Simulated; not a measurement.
# LiMgBN2 (I-4m2): the gap up the ladder of methods

Aim: the gap of LiMgBN2 (I-4m2) at several levels of theory on one structure, with the time that each takes.

Calculated with an electronic-structure code; density functionals, hybrids and G0W0, plane waves, PAW.

## 1. Starting point

It takes space group I-4m2 (No. 119, tetragonal). Conventional cell: a = 3.819 Å, b = 3.819 Å, c = 8.887 Å, α = 90.00°, β = 90.00°, γ = 90.00°. Nearest to Li lie 4 N at 2.10 Å. Nearest to Mg lie 4 N at 2.10 Å. Nearest to B lie 2 N at 1.34 Å. Nearest to N lie 1 B at 1.34 Å and 2 Li at 2.10 Å and 2 Mg at 2.10 Å. Farther neighbours and most contacts between anions are not listed.

The cell and positions are those that the Materials Project relaxed with its own functionals (PBE, PBE+U or r2SCAN), kept fixed.

The logs state that the PAW files were generated under PBE.

## 2. LDA on the 8×8×8 mesh

This step: DFT, LDA, plane waves, PAW; PAW set soft_1.

The input, input.yaml:

```yaml
crystal:
  lattice:
    - [-1.909656, 1.909656, 4.443522]
    - [1.909656, -1.909656, 4.443522]
    - [1.909656, 1.909656, -4.443522]
  atoms:
    - { symbol: Li, position: [0.25, 0.75, 0.5] }
    - { symbol: Mg, position: [0.75, 0.25, 0.5] }
    - { symbol: B, position: [0.5, 0.5, 0.0] }
    - { symbol: "N", position: [0.6512635, 0.6512635, 0.0] }
    - { symbol: "N", position: [0.3487365, 0.3487365, 0.0] }
kpoints:
  mp_grid: { grid: [8, 8, 8] }
  band_path:
    path:
      - [0.0, 0.0, 0.0]
      - [0.0, 0.0, 0.5]
      - [0.25, 0.25, 0.25]
      - [0.0, 0.5, 0.0]
      - [0.5, 0.5, -0.5]
      - [0.2961738, 0.7038262, -0.2961738]
      - [-0.2961738, 0.2961738, 0.2961738]
      - [-0.0923476, 0.0923476, 0.5]
    npoints: 1
hamiltonian:
  xc: lda
  pseudopotentials: { kind: paw, paw: { folder: soft_1 }, xc_functional: pbe }
scf:
  occupations: { method: fixed }
  n_extra_bands: 5
output:
  eigenvalues: true
  forces: true
  stress: true
```

Command:

```bash
$ dft run input.yaml --threads 3 --pin off --max-ram 92160MiB --backend cuda --events-out ev --progress --plain --runs-dir out --devices 1 --max-vram 13GiB
```

Numbers of over 12 decimals in the logs are rounded to 6 here.

The log of the run:

```text
scf.n_extra_bands = 5 over 13 filled bands (N_el = 26.0): the run solves 18 bands
GPUs: using 1 of 1 available (devices: 1).
Engine: dft, x86_64-unknown-linux-gnu
Pseudopotentials: kind: paw
Pseudopotential: Li, paw, valence charge 3, recommended cutoff 420 eV (normal), soft_1/Li.paw
Pseudopotential: Mg, paw, valence charge 10, recommended cutoff 420 eV (normal), soft_1/Mg.paw
Pseudopotential: B, paw, valence charge 3, recommended cutoff 420 eV (normal), soft_1/B.paw
Pseudopotential: N, paw, valence charge 5, recommended cutoff 420 eV (normal), soft_1/N.paw
Functional definition: SPW92
  exchange = slater_x
  correlation = pw_c
device memory: the entry about to start is reckoned to put 1.9 GiB on a device that reports 58.0 GiB free (of which the cap on the GPU budget leaves the run 13.0 GiB)
GPU FFT provider: cuFFT
GPU libraries: cuBLAS 13.8.2, cuFFT 12.4.0, cuSOLVER 12.3.4
Crystal: 5 atoms, lattice volume = 64.818 Å³
Basis set: ecut = 420 eV, 1283 PW (Γ)
Bands: 18, of which v1, the nominal top of the filled ones, is band 13 counted from 1 (12 counted from 0)
Symmetry: 8 space group operations
Space group: I-4m2 (ITA 119), of the structure as read, at distance tolerance 4.0e-5 Å
k-points: 59 of 512 (time reversal used)
Non-local potential: Li, projectors of the file, l = 0: 3, l = 1: 2, l = 2: 1
Non-local potential: Mg, projectors of the file, l = 0: 3, l = 1: 2, l = 2: 1
Non-local potential: B, projectors of the file, l = 0: 2, l = 1: 2, l = 2: 1
Non-local potential: N, projectors of the file, l = 0: 2, l = 1: 2, l = 2: 1
PAW form: soft (Blöchl's): semilocal exchange-correlation on the pseudo side does not see the compensation charge
PAW frozen core: Mg, regenerated for the run's functional, and the local potential with it (the file was generated under x = pbe(κ = 0.804, μ = 0.219515), c = pbe(β = 0.066725))
PAW frozen core: B, regenerated for the run's functional, and the local potential with it (the file was generated under x = pbe(κ = 0.804, μ = 0.219515), c = pbe(β = 0.066725))
PAW frozen core: N, regenerated for the run's functional, and the local potential with it (the file was generated under x = pbe(κ = 0.804, μ = 0.219515), c = pbe(β = 0.066725))
PAW one-centre angular grid: Li, 110 points (default); XC on 64 Gauss nodes
PAW one-centre angular grid: Mg, 110 points (default); XC on 64 Gauss nodes
PAW one-centre angular grid: B, 110 points (default); XC on 64 Gauss nodes
PAW one-centre angular grid: N, 110 points (default); XC on 64 Gauss nodes
Initial density: superposition of atomic densities (chi_scale 0.1, normalization cell, long waves kept (reshape's long-wave potential 0.02 eV rms))
Initial wavefunctions: pseudopotential atomic-orbital guess
GPU buffer pool allocated for 46656 grid points (all kernels)
GPU transforms: local potential and band sums: pruned to the plane-wave sphere, on 36×36×36
Functional: x = slater, c = lda
SCF iter   1: F=—  HF=-3008.439344 eV  |F-HF|=—  |Δ(HF+E_count)|=         —  Δρ=9.90e-2  dr2=8.75e0  ethr=3.10e-3  ⟨swp⟩=5.0  Hψ=5101  notcnv=0  defer=154
preconditioner: auto → none  [insulator: Δε(μ)=4.492 eV  Ē_g=13.360 eV  n_scr=14 (ndim 8)  ℏωp=18.4 eV  f_vac=0.001  ε∞_Penn≈2.9]
SCF iter   2: F=—  HF=-3006.353077 eV  |F-HF|=—  |Δ(HF+E_count)|=    2.09e0  Δρ=7.24e-2  dr2=2.66e0  ethr=3.10e-3  ⟨swp⟩=3.2  Hψ=2755  notcnv=0  defer=158
SCF iter   3: F=—  HF=-3005.683889 eV  |F-HF|=—  |Δ(HF+E_count)|=   6.69e-1  Δρ=1.87e-2  dr2=2.15e-1  ethr=3.10e-3  ⟨swp⟩=2.0  Hψ=2202  notcnv=0  defer=95
SCF iter   4: F=—  HF=-3005.629528 eV  |F-HF|=—  |Δ(HF+E_count)|=   5.44e-2  Δρ=3.56e-3  dr2=9.27e-3  ethr=8.27e-4  ⟨swp⟩=2.7  Hψ=1581  notcnv=0  defer=169
SCF iter   5: F=—  HF=-3005.628385 eV  |F-HF|=—  |Δ(HF+E_count)|=   1.14e-3  Δρ=9.39e-4  dr2=3.28e-4  ethr=3.57e-5  ⟨swp⟩=2.0  Hψ=1527  notcnv=0  defer=177
SCF iter   6: F=—  HF=-3005.628467 eV  |F-HF|=—  |Δ(HF+E_count)|=   8.27e-5  Δρ=2.02e-4  dr2=1.72e-5  ethr=1.26e-6  ⟨swp⟩=2.0  Hψ=1883  notcnv=0  defer=177
SCF iter   7: F=—  HF=-3005.628563 eV  |F-HF|=—  |Δ(HF+E_count)|=   9.59e-5  Δρ=1.81e-5  dr2=1.14e-7  ethr=6.60e-8  ⟨swp⟩=2.2  Hψ=1609  notcnv=0  defer=93
SCF iter   8: F=-3005.628563 eV  HF=-3005.628563 eV  |F-HF|=1.20e-9  |Δ(HF+E_count)|=   1.20e-7  Δρ=1.59e-6  dr2=2.18e-9  ethr=3.85e-10  ⟨swp⟩=11.2  Hψ=5454  notcnv=0
SCF 1 converged in 8 iterations: F = -3005.628563 eV  dr2 = 2.18e-9
[...]
device memory: the entry about to start is reckoned to put 1.1 GiB on a device that reports 63.3 GiB free (of which the cap on the GPU budget leaves the run 13.0 GiB)
NSCF: frozen V_eff on 8 k-points
SCF converged after 8 iterations
Free energy (F): -3005.628563 eV
Harris-Foulkes:  -3005.628563 eV  (|F-HF|=1.20e-9)
Internal energy: -3005.628563 eV  (E = F + TS)
E sigma→0 (E₀):  -3005.628563 eV
Fermi energy:    2.783931 eV
--- Per-component energies (eV) ---
  E_band       = -483.676132
  E_kinetic    = 393.079868
  E_local      = -2695.430791  (includes V_loc(G=0)·N_el)
  E_nonlocal   = 258.497401
  E_hartree    = 949.377084
  E_xc         = -184.582701
  E_vxc        = -232.930453  (∫ρ·V_xc dr)
  E_paw        = -611.336979  (= ΣΔE_a)
  E_vpaw       = -105.647366  (= ΣTr[D̂ρ^β])
  E_aug_tail   = 0.001917  (compensation charges beyond the density's cutoff)
  E_ewald      = -1115.590766
  E_core_change = 0.356402  (= ΣΔE_core)
  E_smearing   = -0.000000  (= −TS)
  E_closure    = -0.000000  (closes the sum)
  Σ components = -3005.628563   (vs F -3005.628563, Δ=0.00e0)
--- Forces (eV/Å), atoms counted from 1 ---
  atom   1  Li     0.00000000     0.00000000     0.00000000
  atom   2  Mg    -0.00000000     0.00000000     0.00000000
  atom   3  B     -0.00000000     0.00000000     0.00000000
  atom   4  N      0.00000000     0.00000000    -0.12988789
  atom   5  N     -0.00000000     0.00000000     0.12988789
  max |Σ_I F_I| component: 3.73e-17 eV/Å
--- Stress (GPa, compression-positive) ---
       -4.821340       0.000000      -0.000000
        0.000000      -4.821340       0.000000
       -0.000000       0.000000      -5.469774
  P = ⅓ Tr σ = -5.0375 GPa (-50.375 kbar)
--- Band table (eV; the first three rows and the last of 59) ---
  k-point 0: bands = [... 9 lower, 0.6611, 0.6611, 1.4030, 1.4030, 5.1908, 8.5787, 10.5186, 10.5186, ... 1 higher]
  k-point 1: bands = [... 9 lower, 0.3229, 0.5318, 1.3120, 1.6808, 5.8687, 9.0237, 9.9443, 9.9952, ... 1 higher]
  k-point 2: bands = [... 9 lower, -0.2615, 0.2102, 1.1064, 2.0488, 7.0685, 9.3722, 9.4833, 10.3256, ... 1 higher]
  k-point 58: bands = [... 9 lower, -0.1431, -0.1431, 2.7839, 2.7839, 6.0496, 8.9403, 9.2157, 9.2157, ... 1 higher]
```

Elapsed: 4.5 s, on 1 × NVIDIA H100 80GB HBM3 (shared by 6 runs) with 3 threads of AMD EPYC 7R13 (Zen 3), shared host; peak memory 0.85 GiB; 5.6 s of CPU time.

Reading the cycles: dr2 is the Hartree energy of the density residual (eV), the measure of convergence; HF is the Harris–Foulkes estimate of the energy, which meets the free energy F at convergence.

This step gave:

```yaml
pressure: -5.037 GPa
gap: 2.407 eV
valence_top_at: M
conduction_bottom_at: Γ
least_direct_gap: 3.266 eV
```

Over mesh and listed points the gap is 2.407 eV, from k = (0.500, 0.500, -0.500) to k = Γ. The least direct gap found is 3.266 eV, at k = (0.500, 0.500, -0.500). The pressure in this cell is -5 GPa; the cell is kept.

## 3. PBEsol on the 8×8×8 mesh

This step: DFT, PBEsol, plane waves, PAW; PAW set soft_1.

input.yaml, as its differences from that of step 2:

```diff
@@ -25,3 +25,3 @@
 hamiltonian:
-  xc: lda
+  xc: pbesol
   pseudopotentials: { kind: paw, paw: { folder: soft_1 }, xc_functional: pbe }
@@ -34 +34,5 @@
   stress: true
+  write_density: true
+  write_potential: true
+  elf: true
+  volumetric_format: npy
```

The log of the run:

```text
[...]
GPUs: using 1 of 1 available (devices: 1).
[...]
GPU FFT provider: cuFFT
GPU libraries: cuBLAS 13.8.2, cuFFT 12.4.0, cuSOLVER 12.3.4
Crystal: 5 atoms, lattice volume = 64.818 Å³
Basis set: ecut = 420 eV, 1283 PW (Γ), exchange–correlation on 72×72×72 points (8 copies of the dense FFT grid, shifted against one another)
Bands: 18, of which v1, the nominal top of the filled ones, is band 13 counted from 1 (12 counted from 0)
Symmetry: 8 space group operations
[...]
k-points: 59 of 512 (time reversal used)
[...]
GPU buffer pool allocated for 46656 grid points (all kernels)
[...]
SCF iter   1: F=—  HF=-3031.940587 eV  |F-HF|=—  |Δ(HF+E_count)|=         —  Δρ=9.77e-2  dr2=8.48e0  ethr=3.10e-3  ⟨swp⟩=5.0  Hψ=5038  notcnv=0  defer=152
[...]
--- Forces (eV/Å), atoms counted from 1 ---
  atom   1  Li     0.00000000     0.00000000    -0.00000000
  atom   2  Mg    -0.00000000     0.00000000     0.00000000
  atom   3  B     -0.00000000     0.00000000     0.00000000
  atom   4  N      0.00000000     0.00000000     0.10666405
  atom   5  N     -0.00000000     0.00000000    -0.10666405
  max |Σ_I F_I| component: 3.82e-17 eV/Å
--- Stress (GPa, compression-positive) ---
       -2.057842       0.000000      -0.000000
        0.000000      -2.057842       0.000000
       -0.000000      -0.000000      -1.429639
  P = ⅓ Tr σ = -1.8484 GPa (-18.484 kbar)
--- Band table (eV; the first three rows and the last of 59) ---
  k-point 0: bands = [... 9 lower, 0.8803, 0.8803, 1.6319, 1.6319, 5.4734, 8.9369, 10.8169, 10.8169, ... 1 higher]
  k-point 1: bands = [... 9 lower, 0.5422, 0.7527, 1.5400, 1.9066, 6.1521, 9.3787, 10.2496, 10.2933, ... 1 higher]
  k-point 2: bands = [... 9 lower, -0.0466, 0.4355, 1.3321, 2.2749, 7.3632, 9.6613, 9.7836, 10.6716, ... 1 higher]
  k-point 58: bands = [... 9 lower, 0.0809, 0.0809, 3.0027, 3.0027, 6.3912, 9.2515, 9.5154, 9.5154, ... 1 higher]
[key lines of the parts left out:]
SCF converged after 8 iterations
Free energy (F): -3029.378327 eV
Fermi energy:    3.002690 eV
```

Run time: 3.6 s. Hardware: 1 × NVIDIA H100 80GB HBM3 (shared by 6 runs) with 3 threads; peak memory 0.91 GiB.

This step gave:

```
pressure             : -1.848 GPa
gap                  : 2.471 eV
valence top at       : M
conduction bottom at : Γ
least direct gap     : 3.389 eV
```

Over mesh and listed points the gap is 2.471 eV, from k = (0.500, 0.500, -0.500) to k = Γ. The least direct gap found is 3.389 eV, at k = (0.500, 0.500, -0.500). PBEsol against LDA: 2.471 − 2.407 = +0.064 eV, with the same mesh, files and cutoff, and both edges at the same k points.

## 4. PBE on the 8×8×8 mesh

Levels along a band path and on the mesh show where this functional puts the band edges.

This step: DFT, PBE, plane waves, PAW; PAW set soft_1.

input.yaml, the sections that differ from step 3:

```yaml
kpoints:
  mp_grid: { grid: [8, 8, 8] }
  band_path:
    path:
      - [[0.0, 0.0, 0.0], [0.0, 0.0, 0.5], [0.25, 0.25, 0.25], [0.0, 0.5, 0.0], [0.0, 0.0, 0.0], [0.5, 0.5, -0.5], [0.2961738, 0.7038262, -0.2961738]]
      - [[-0.2961738, 0.2961738, 0.2961738], [0.0, 0.0, 0.0]]
      - [[0.0, 0.0, 0.5], [-0.0923476, 0.0923476, 0.5]]
      - [[0.5, 0.5, -0.0923476], [0.5, 0.5, -0.5]]
    npoints: 10
hamiltonian:
  xc: pbe
  pseudopotentials: { kind: paw, paw: { folder: soft_1 } }
scf:
  occupations: { method: fermi_dirac, width: 0.02 }
  n_extra_bands: 5
# crystal, output: as in step 3
```

The log of the run:

```text
[...]
GPUs: using 1 of 1 available (devices: 1).
[...]
GPU FFT provider: cuFFT
GPU libraries: cuBLAS 13.8.2, cuFFT 12.4.0, cuSOLVER 12.3.4
Crystal: 5 atoms, lattice volume = 64.818 Å³
Basis set: ecut = 420 eV, 1283 PW (Γ), exchange–correlation on 72×72×72 points (8 copies of the dense FFT grid, shifted against one another)
[...]
k-point 0: bands = [... 9 lower, 0.9908, 0.9908, 1.7554, 1.7554, 5.7087, 9.1875, 10.9442, 10.9442, ... 1 higher]
  k-point 1: bands = [... 9 lower, 0.6594, 0.8661, 1.6638, 2.0208, 6.3797, 9.6251, 10.4230, 10.4326, ... 1 higher]
  k-point 2: bands = [... 9 lower, 0.0730, 0.5568, 1.4562, 2.3846, 7.5939, 9.8046, 9.9570, 10.9122, ... 1 higher]
  k-point 58: bands = [... 9 lower, 0.2023, 0.2023, 3.1054, 3.1054, 6.6498, 9.4436, 9.6606, 9.6606, ... 1 higher]
[key lines of the parts left out:]
SCF converged after 7 iterations
Free energy (F): -3057.063845 eV
Fermi energy:    4.415366 eV
P = ⅓ Tr σ = -0.3102 GPa (-3.102 kbar)
```

Elapsed: 5.6 s, on 1 × NVIDIA H100 80GB HBM3 (shared by 6 runs) with 3 threads; peak memory 0.91 GiB; 5.6 s of CPU time.

Numbers from this step:

```yaml
pressure: -0.3102 GPa
gap: 2.603 eV
valence_top_at: M
conduction_bottom_at: Γ
least_direct_gap: 3.544 eV
```

Over mesh and path the gap is 2.603 eV, from k = (0.500, 0.500, -0.500) to k = Γ. The least direct gap found is 3.544 eV, at k = (0.500, 0.500, -0.500). PBE against PBEsol: 2.603 − 2.471 = +0.132 eV, with the same mesh, files and cutoff, and both edges at the same k points.

## 5. r2SCAN on the 8×8×8 mesh

r2SCAN is a meta-GGA: it depends on the kinetic-energy density as well as on the density and its gradient.

This step: DFT, r2SCAN, plane waves, PAW; PAW set soft_1.

The input, input.yaml:

```yaml
crystal:
  lattice:
    - [-1.909656, 1.909656, 4.443522]
    - [1.909656, -1.909656, 4.443522]
    - [1.909656, 1.909656, -4.443522]
  atoms:
    - { symbol: Li, position: [0.25, 0.75, 0.5] }
    - { symbol: Mg, position: [0.75, 0.25, 0.5] }
    - { symbol: B, position: [0.5, 0.5, 0.0] }
    - { symbol: "N", position: [0.6512635, 0.6512635, 0.0] }
    - { symbol: "N", position: [0.3487365, 0.3487365, 0.0] }
kpoints:
  mp_grid: { grid: [8, 8, 8] }
  band_path:
    path:
      - [0.0, 0.0, 0.0]
      - [0.0, 0.0, 0.5]
      - [0.25, 0.25, 0.25]
      - [0.0, 0.5, 0.0]
      - [0.5, 0.5, -0.5]
      - [0.2961738, 0.7038262, -0.2961738]
      - [-0.2961738, 0.2961738, 0.2961738]
      - [-0.0923476, 0.0923476, 0.5]
    npoints: 1
hamiltonian:
  xc: r2scan
  pseudopotentials: { kind: paw, paw: { folder: soft_1 } }
scf:
  occupations: { method: fixed }
  n_extra_bands: 5
output:
  eigenvalues: true
  forces: true
  stress: true
```

The log of the run:

```text
[...]
GPUs: using 1 of 1 available (devices: 1).
[...]
GPU FFT provider: cuFFT
GPU libraries: cuBLAS 13.8.2, cuFFT 12.4.0, cuSOLVER 12.3.4
Crystal: 5 atoms, lattice volume = 64.818 Å³
Basis set: ecut = 500 eV, 1653 PW (Γ), exchange–correlation on 160×160×160 points (64 copies of the dense FFT grid, shifted against one another)
[...]
k-point 0: bands = [... 9 lower, 0.6434, 0.6434, 1.4658, 1.4658, 5.6973, 9.4312, 11.3649, 11.3649, ... 1 higher]
  k-point 1: bands = [... 9 lower, 0.3039, 0.5165, 1.3728, 1.7247, 6.3846, 9.8814, 10.7583, 10.8285, ... 1 higher]
  k-point 2: bands = [... 9 lower, -0.3022, 0.2037, 1.1617, 2.0911, 7.6062, 10.2269, 10.2484, 11.2023, ... 1 higher]
  k-point 58: bands = [... 9 lower, -0.1616, -0.1616, 2.8242, 2.8242, 6.6617, 9.7802, 10.0885, 10.0885, ... 1 higher]
[key lines of the parts left out:]
SCF converged after 8 iterations
Free energy (F): -3063.079806 eV
Fermi energy:    2.824167 eV
P = ⅓ Tr σ = -2.5824 GPa (-25.824 kbar)
```

Elapsed: 11 s, on 1 × NVIDIA H100 80GB HBM3 (shared by 6 runs) with 3 threads; peak memory 1.1 GiB.

Numbers from this step:

- pressure: -2.582 GPa
- gap: 2.873 eV
- valence top at: M
- conduction bottom at: Γ
- least direct gap: 3.838 eV

Over mesh and listed points the gap is 2.873 eV, from k = (0.500, 0.500, -0.500) to k = Γ. The least direct gap found is 3.838 eV, at k = (0.500, 0.500, -0.500). r2SCAN against PBE: 2.873 − 2.603 = +0.270 eV. The runs also differ in plane-wave cutoff (420 eV and 500 eV), so how much of this comes from the functional alone is not known.

## 6. HSE06 on the 6×6×6 mesh

HSE06 mixes in a quarter of exact exchange at short range.

This step: DFT, HSE06, plane waves, PAW; PAW set soft_1.

input.yaml, as its differences from that of step 5:

```diff
@@ -12,3 +12,3 @@
 kpoints:
-  mp_grid: { grid: [8, 8, 8] }
+  mp_grid: { grid: [6, 6, 6] }
   band_path:
@@ -25,3 +25,3 @@
 hamiltonian:
-  xc: r2scan
+  xc: hse06
   pseudopotentials: { kind: paw, paw: { folder: soft_1 } }
@@ -32,3 +32,5 @@
   eigenvalues: true
-  forces: true
-  stress: true
+  write_density: true
+  write_potential: true
+  elf: true
+  volumetric_format: npy
```

The log of the run:

```text
[...]
GPUs: using 1 of 1 available (devices: 1).
[...]
davidson cushion auto → on  (no smearing: the cushion is to keep the highest requested band from converging to the state above it; pin scf.eigensolver.cushion to override)
[...]
GPU FFT provider: cuFFT
GPU libraries: cuBLAS 13.8.2, cuFFT 12.4.0, cuSOLVER 12.3.4
Crystal: 5 atoms, lattice volume = 64.818 Å³
Basis set: ecut = 420 eV, 1283 PW (Γ)
[...]
Fermi energy:    2.280071 eV
[...]
--- Band table (eV; the first three rows and the last of 30) ---
  k-point 0: bands = [... 9 lower, -0.0183, -0.0183, 0.8097, 0.8097, 5.9974, 9.6175, 11.7616, 11.7616, ... 1 higher]
  k-point 1: bands = [... 9 lower, -0.5725, -0.2503, 0.6393, 1.2308, 7.1303, 10.4003, 10.8474, 10.9322, ... 1 higher]
  k-point 2: bands = [... 9 lower, -1.3072, -0.7015, 0.3269, 1.6604, 8.2640, 10.3956, 10.4968, 11.8978, ... 1 higher]
  k-point 29: bands = [... 9 lower, -0.8985, -0.8985, 2.2801, 2.2801, 6.9155, 9.9655, 10.3357, 10.3357, ... 1 higher]
[key lines of the parts left out:]
Free energy (F): -3057.380729 eV
```

It took 48 s on 1 × NVIDIA H100 80GB HBM3 (shared by 6 runs) with 3 threads; peak memory 1.7 GiB.

This step gave:

```yaml
gap: 3.717 eV
valence_top_at: M
conduction_bottom_at: Γ
least_direct_gap: 4.635 eV
exact_exchange_fraction: 0.25
```

Over mesh and listed points the gap is 3.717 eV, from k = (0.500, 0.500, -0.500) to k = Γ. The least direct gap found is 4.635 eV, at k = (0.500, 0.500, -0.500). HSE06 against PBE: 3.717 − 2.603 = +1.114 eV. The runs also differ in mesh (8×8×8 and 6×6×6), so how much of this comes from the functional alone is not known.

(Part 1 of 2 ends here.)

[Paths, hosts, dates, memory and timing lines, banners, echoed tables and standing remarks are left out of the program output.]

[Logs are printed without paths, hosts, clocks, repeated set-up lines and the standing remarks that a program may print on its own settings, such as how far it seeks lower states.]

[Runs of the session that timed out or met a known fault of the program may be left out.]

[Cells called generated may have been cut or substituted from an entry of the Crystallography Open Database or the Materials Project.]

[Hosts, paths, dates, database ids (printed as entryN), source tags and the programs' standing remarks are cut or masked in the printed files.]

[Where an RPA ε∞ is given, it is that of the G0W0 mesh and is not shown converged in it. Names of k-points follow the symmetry that the program found, which can be lower than the space group named. Band edges on a path are those of the sampled points; other points can move an edge, and change direct to indirect where valleys lie close.]

[Hybrid gaps are those of their k-mesh and are not shown converged in it.]
